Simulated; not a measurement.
# In2O3 (R-3c): Si_In, q = −1, part 2 of 2

Aim: the structure, spin and electronic states of Si_In in In2O3 (R-3c) with charge −1. The model is a cell of 80 host atoms with 1 In taken out and 1 Si put in.

Plane-wave PAW DFT, r2SCAN; relaxation and single points of a defect supercell at fixed charge in a uniform background.

So far: The structure; Relaxing the atoms, r2SCAN.

## (3) Levels and charges at this geometry

Level of this step: plane-wave PAW DFT, r2SCAN; single point of a charged defect supercell on the structure relaxed with r2SCAN; PAW set soft_1.

The relaxed structure is kept and the sampling changed to a 2×2×2 shifted mesh. This run also reports how far each state near the gap is spread.

The sampling is now a 2×2×2 shifted mesh.

File qm1.point/input.yaml:

```yaml
crystal:
  checkpoint: "../qm1.relax.run"
  host: checkpoint
total_charge: -1
basis:
  ecutwfc: 500
  xc_grid: 2
hamiltonian:
  xc: r2scan
  pseudopotentials: { kind: paw, paw: { folder: soft_1 } }
kpoints:
  mp_grid: { grid: [2, 2, 2], shift: [0.5, 0.5, 0.5] }
scf:
  occupations: { method: fermi_dirac, width: 0.01 }
  max_iter: 100
output:
  forces: true
  eigenvalues: true
  charged_corrections:
    epsilon: [5.22, 5.22, 4.98]
    static_epsilon: [12.14, 12.14, 15.15]
    defect_position: [0.428533, 0.428533, 0.428533]
  eigenstates: { localisation: true }
  populations: true
  band_densities: [{ bands: [v1, v1] }, { bands: [c1, c1] }]
  write_density: true
  write_potential: true
  volumetric_format: npy
  elf: true
checkpoint:
  read: "../qm1.relax.run"
  write: "../qm1.point.run"
  compress: false
  write_wavefunctions: false
  write_every: 100000
```

Launch:

```bash
> dft run input.yaml --threads 4 --pin off --max-ram 15073MiB --backend cpu --events-out ev --progress --plain --runs-dir out
```

Numbers of over 12 decimals in the logs are rounded to 6 here.

The log of the run:

```text
[...]
crystal.checkpoint: the structure is that of <dir>, a `relax` run, at its step 7: its result, under r2scan at a charge of -1 e; 80 atoms read, 0 with a starting moment; crystal.structure_sha256 for this input is
[...]
Crystal: 80 atoms, lattice volume = 1020.616 Å³
Basis set: ecut = 500 eV, 25859 PW (Γ), exchange–correlation on 180×180×180 points (8 copies of the dense FFT grid, shifted against one another)
Bands: 428, of which v1, the nominal top of the filled ones, is band 348 counted from 1 (347 counted from 0)
Symmetry: 1 space group operations
[...]
k-points: 4 of 8 (time reversal used)
[...]
Stability of the state it starts from, as read at its close in the unpolarized treatment: not read negative (Ritz values of 1 − χ₀K, real part plus size of imaginary part, from 1.1 to 1.4, by its mixing steps under no symmetry)
[...]
SCF iter   6: F=-201910.303233 eV  HF=-201910.303233 eV  |F-HF|=2.01e-9  |Δ(HF+E_count)|=   3.48e-8  Δρ=2.06e-6  dr2=3.39e-8  dr2_τ=3.04e-9  ethr=1.44e-11  ⟨swp⟩=8.2  Hψ=10586  notcnv=0
SCF 1 converged in 6 iterations: F = -201910.303233 eV  dr2 = 3.39e-8
[...]
SCF converged after 6 iterations
Free energy (F): -201910.303233 eV
[...]
Internal energy: -201910.303233 eV  (E = F + TS)
E sigma→0 (E₀):  -201910.303233 eV
Fermi energy:    11.762337 eV
[...]
--- Forces (eV/Å), atoms counted from 1 ---
  atom   1  In    -0.00008698     0.00006404    -0.00908730
  atom   2  Si     0.00030642    -0.00021684    -0.01114582
  [... 13 atoms left out ...]
  atom  16  O     -0.01347796     0.02791602     0.00653477
  [... 2 atoms left out ...]
  atom  19  O      0.00965952     0.01828579     0.00058268
  [... 7 atoms left out ...]
  atom  27  O      0.03006555    -0.00261533     0.00712086
  atom  28  O      0.01040109    -0.01788946     0.00078903
  [... 5 atoms left out ...]
  atom  34  In    -0.00381077    -0.00290709     0.01150980
  [... 10 atoms left out ...]
  atom  45  O     -0.01646611    -0.02518954     0.00617237
  [... 4 atoms left out ...]
  atom  50  O     -0.02194490     0.00014299     0.00077948
  [... 3 atoms left out ...]
  atom  54  In     0.00510807    -0.00226974     0.01171232
  [... 26 atoms left out ...]
  max |Σ_I F_I| component: 6.63e-4 eV/Å
[...]
F Makov-Payne    = n/a  (the rows are of the electrons' constant alone; dft place-levels tells what screens the charge)
[...]
--- Band table (eV) ---
[...]
[... further k-points left out ...]
--- Löwdin populations: 80 sites ---
  site symbol       q [e]
     0     In     11.7729
     1     Si      2.4134
  [... 13 atoms left out ...]
    15      O      6.7661
  [... 2 atoms left out ...]
    18      O      6.7758
  [... 7 atoms left out ...]
    26      O      6.7661
    27      O      6.7758
  [... 5 atoms left out ...]
    33     In     11.7787
  [... 10 atoms left out ...]
    44      O      6.7660
  [... 4 atoms left out ...]
    49      O      6.7758
  [... 3 atoms left out ...]
    53     In     11.7787
  [... 26 atoms left out ...]
  spilling = 0.003834 (of n_electrons = 696.000000)
--- Band densities, each state counted as filled ---
  window                                       electrons  max residual (eV)  cut levels
  bands: [v1, v1]                               2.000000             2.2e-9           0
  bands: [c1, c1]                               2.000000             2.8e-5           0
```

Elapsed: 4.9 min, on 4 threads of Arm Neoverse V1, shared host; peak memory 9.4 GiB.

Reading the cycles: dr2 is the Hartree energy of the density residual (eV), the measure of convergence; HF is the Harris–Foulkes estimate of the energy, which meets the free energy F at convergence.

Under r2SCAN at a 2×2×2 shifted mesh the largest force component on this structure is 0.03 eV/Å.

States next to the filling edge at the first k-point, on the run's own zero (eigenstates.tsv). The participation number counts the atoms that a state is spread over, of 80; bands count from 0.

```
spin  band  energy (eV)  occupation  participation  largest share on  share
both   342        8.284        2.00           39.5               O38   0.04
both   343        8.313        2.00           38.9               O20   0.05
both   344        8.358        2.00           31.7               O28   0.07
both   345        8.414        2.00           15.7               O28   0.12
both   346        8.417        2.00           14.5               O19   0.13
both   347       10.471        2.00           79.1              In71   0.02
both   348       12.279        0.00           78.8              In71   0.02
both   349       13.458        0.00           67.8              In11   0.03
both   350       13.527        0.00           70.7              In33   0.02
both   351       13.577        0.00           40.8              In71   0.10
both   352       13.642        0.00           54.6              In11   0.04
```

Under r2SCAN at the first k-point of a 2×2×2 shifted mesh, the highest filled state is spread over 79 of 80 atoms, and the lowest empty one, 1.81 eV above it, is spread over 79 of 80 atoms.

Valence electrons by atom (Löwdin), nearest atoms first, with the excess over far atoms of the same element, which can also hold differences between inequivalent host sites (the log counts sites from 0):

```
atom  distance from the centre (Å)  electrons  excess
 Si2                          0.16      2.413       -
 O19                          1.71      6.776  -0.014
 O50                          1.71      6.776  -0.014
 O28                          1.71      6.776  -0.014
 O16                          2.07      6.766  -0.024
 O27                          2.07      6.766  -0.024
 O45                          2.07      6.766  -0.024
 In1                          3.16     11.773  -0.008
```

Smooth density of the highest filled band in the ac plane at fractional y = 0.429, through the centre, with atoms of Si and O and In within 0.45 Å of it.

Ten even steps from '0' (-0.26 × 1e-2 Å⁻³) to '9' (1.60 × 1e-2 Å⁻³), each cell a mean:
```
222111111223211222211111112221123
322111111122200122211111111221002
332222111112221123221222111122212
332222222211222233222222222112223
222222333322111222222222332221112
212222233333211221122112222221122
631122112222221354211111111222124
442111111221221134211111244211112
111122113883111111111221258511111
111122211597211111112222113321111
212222211123211111112222211111222
222221111112222111111211222222222
221111111122222211111111112221123
322111111112222221111111111221002
322212111112222222111122111122112
332222222111122222111122221112222
222222222221111221111122322211112
211211222222111332111112222221122
631111111122211354211111111221124
542111113421111123211111243211112
121122113763111111112221147411111
111222221243111111122222113321111
222222222111122222222222221112222
222222222222222222222221222222332
```
Columns run along a (11.6 Å), rows up along c (11.6 Å). Atoms in or near the plane, at fractional coordinates: Si at (0.42, 0.42), O at (0.28, 0.12), In at (0.43, 0.93), O at (0.30, 0.59), In at (0.93, 0.43), In at (0.93, 0.93), O at (0.77, 0.62).

Smooth density of the lowest empty band in the ac plane at fractional y = 0.429, through the centre, with atoms of Si and O and In within 0.45 Å of it.

Values in units of 1e-3 Å⁻³, 13 rows by 16 columns, each cell a mean:
```
2.7 1.0 0.7 0.6 1.1 2.5 0.2 1.5 2.3 0.8 0.6 0.5 0.6 1.9 0.3 1.5
3.3 1.9 1.5 1.3 0.8 1.2 1.8 1.1 3.1 1.6 1.1 1.0 0.8 1.0 1.5 1.2
1.6 1.8 2.5 4.0 3.5 2.1 1.1 1.4 1.7 1.6 1.4 2.0 2.1 1.6 0.9 1.2
6.2 0.9 1.2 1.5 2.1 2.7 1.3 2.3 4.7 0.8 0.7 0.7 1.3 1.4 0.8 2.3
1.7 0.8 1.0 0.4 6.1 5.4 0.6 0.5 1.5 0.9 1.1 0.9 7.5 3.1 0.5 0.5
0.9 1.2 1.7 0.9 3.3 6.7 1.0 0.4 0.5 1.1 2.0 1.4 1.5 1.6 1.0 1.2
1.7 1.0 0.9 0.5 0.5 1.6 1.9 1.4 0.5 0.5 0.9 0.9 1.2 2.4 1.7 2.9
2.9 1.2 0.8 0.4 0.6 1.5 1.9 1.9 1.2 0.3 0.6 0.7 0.7 1.7 0.4 0.3
2.8 1.8 1.6 1.9 1.1 0.8 1.5 1.5 1.1 0.5 1.0 2.2 1.6 1.1 1.6 2.0
2.4 1.0 1.1 1.5 1.8 1.4 0.5 2.0 2.6 0.4 0.7 1.4 1.9 1.8 0.8 2.0
5.6 1.0 0.8 0.8 4.3 1.5 0.7 1.0 2.6 0.6 0.8 0.8 4.0 1.4 0.6 1.6
0.7 1.2 2.2 1.2 5.8 3.9 0.6 0.8 0.7 1.4 2.1 1.1 4.3 3.0 0.6 0.7
1.4 1.4 2.0 1.8 1.4 1.4 1.9 2.3 1.3 1.3 1.6 1.2 1.0 1.5 2.1 2.6
```
Columns run along a (11.6 Å), rows up along c (11.6 Å). Atoms in or near the plane, at fractional coordinates: Si at (0.42, 0.42), O at (0.28, 0.12), In at (0.43, 0.93), O at (0.30, 0.59), In at (0.93, 0.43), In at (0.93, 0.93), O at (0.77, 0.62).

ELF in the ac plane at fractional y = 0.429, through the centre, with atoms of Si and O and In within 0.45 Å of it. It is the smooth field of the valence electrons, not physical close to the nuclei.

Ten even steps from '0' (0.00) to '9' (0.81), each cell a mean:
```
110001443112101211100135531120012
211001477521100021110025774120001
211100247752110012110012566311100
211000112342111122100001123211112
210000112211013321100001121101233
862000011221127887410012211111589
997300122111127999841036763111499
998510268753113899962027999731169
887410169999620368852114999983015
233211138989961013331101479996200
000000002699983000000000024543100
000001111148983100000011101121211
111001354223442222200134421120012
211100368764223233320025774120001
211100136876422122221012566311100
211000112343224432110001123311112
210000111111026863100001121101233
852000121111138998410012111111689
996201466421127999841026753111599
998411489985203799852027999731269
887411269999620146531114899983015
233211126899841001111111479996200
000000001345421000000000023443100
000001110011222100000111101122211
```
Columns run along a (11.6 Å), rows up along c (11.6 Å). Atoms in or near the plane, at fractional coordinates: Si at (0.42, 0.42), O at (0.28, 0.12), In at (0.43, 0.93), O at (0.30, 0.59), In at (0.93, 0.43), In at (0.93, 0.93), O at (0.77, 0.62).

## (4) Summary of results

```json
{"charge": "−1", "total moment": "none, the run has no spin polarisation", "energy gained in the first finished relaxation of this state as set up": "4.93 eV, from the randomly displaced start", "largest displacement from the ideal sites": "0.42 Å", "neighbours of Si2": "O 1.78, O 1.78, O 1.78, O 1.96, O 1.96, O 1.96 Å", "move of Si2 off its site": "0.16 Å", "highest filled state at the first k-point": "spread over 79 of 80 atoms", "lowest empty state at the first k-point": "1.81 eV above it, spread over 79 of 80 atoms"}
```

In words: At charge −1 the cell relaxes by 4.93 eV from its start (a figure that depends in part on that start) in its first finished relaxation; after the last one (r2SCAN) atoms stand up to 0.42 Å from the ideal sites; at the first k-point the highest filled state is spread over 79 of 80 atoms and the lowest empty one lies 1.81 eV above it. The energy fell by 4.930 eV from the randomly displaced start; against the sites as typed, O19 ends farthest off, by 0.42 Å, once the mean shift is taken out. Keep in mind: r2SCAN makes the gap too small and tends to spread out bound carriers; spin–orbit coupling, which can matter with heavy atoms, is left out.

[Logs are printed without paths, hosts, clocks, repeated set-up lines and the standing remarks that a program may print on its own settings, such as how far it seeks lower states.]

[Hosts, paths, dates, database ids (printed as entryN), source tags and the programs' standing remarks are cut or masked in the printed files.]

[A defect's name tells the site on which it was built; relaxed atoms can leave that site.]

[For some hosts the program warned that the k-mesh of the response run may be too coarse for force constants and the static dielectric constant; such warnings are not shown here.]
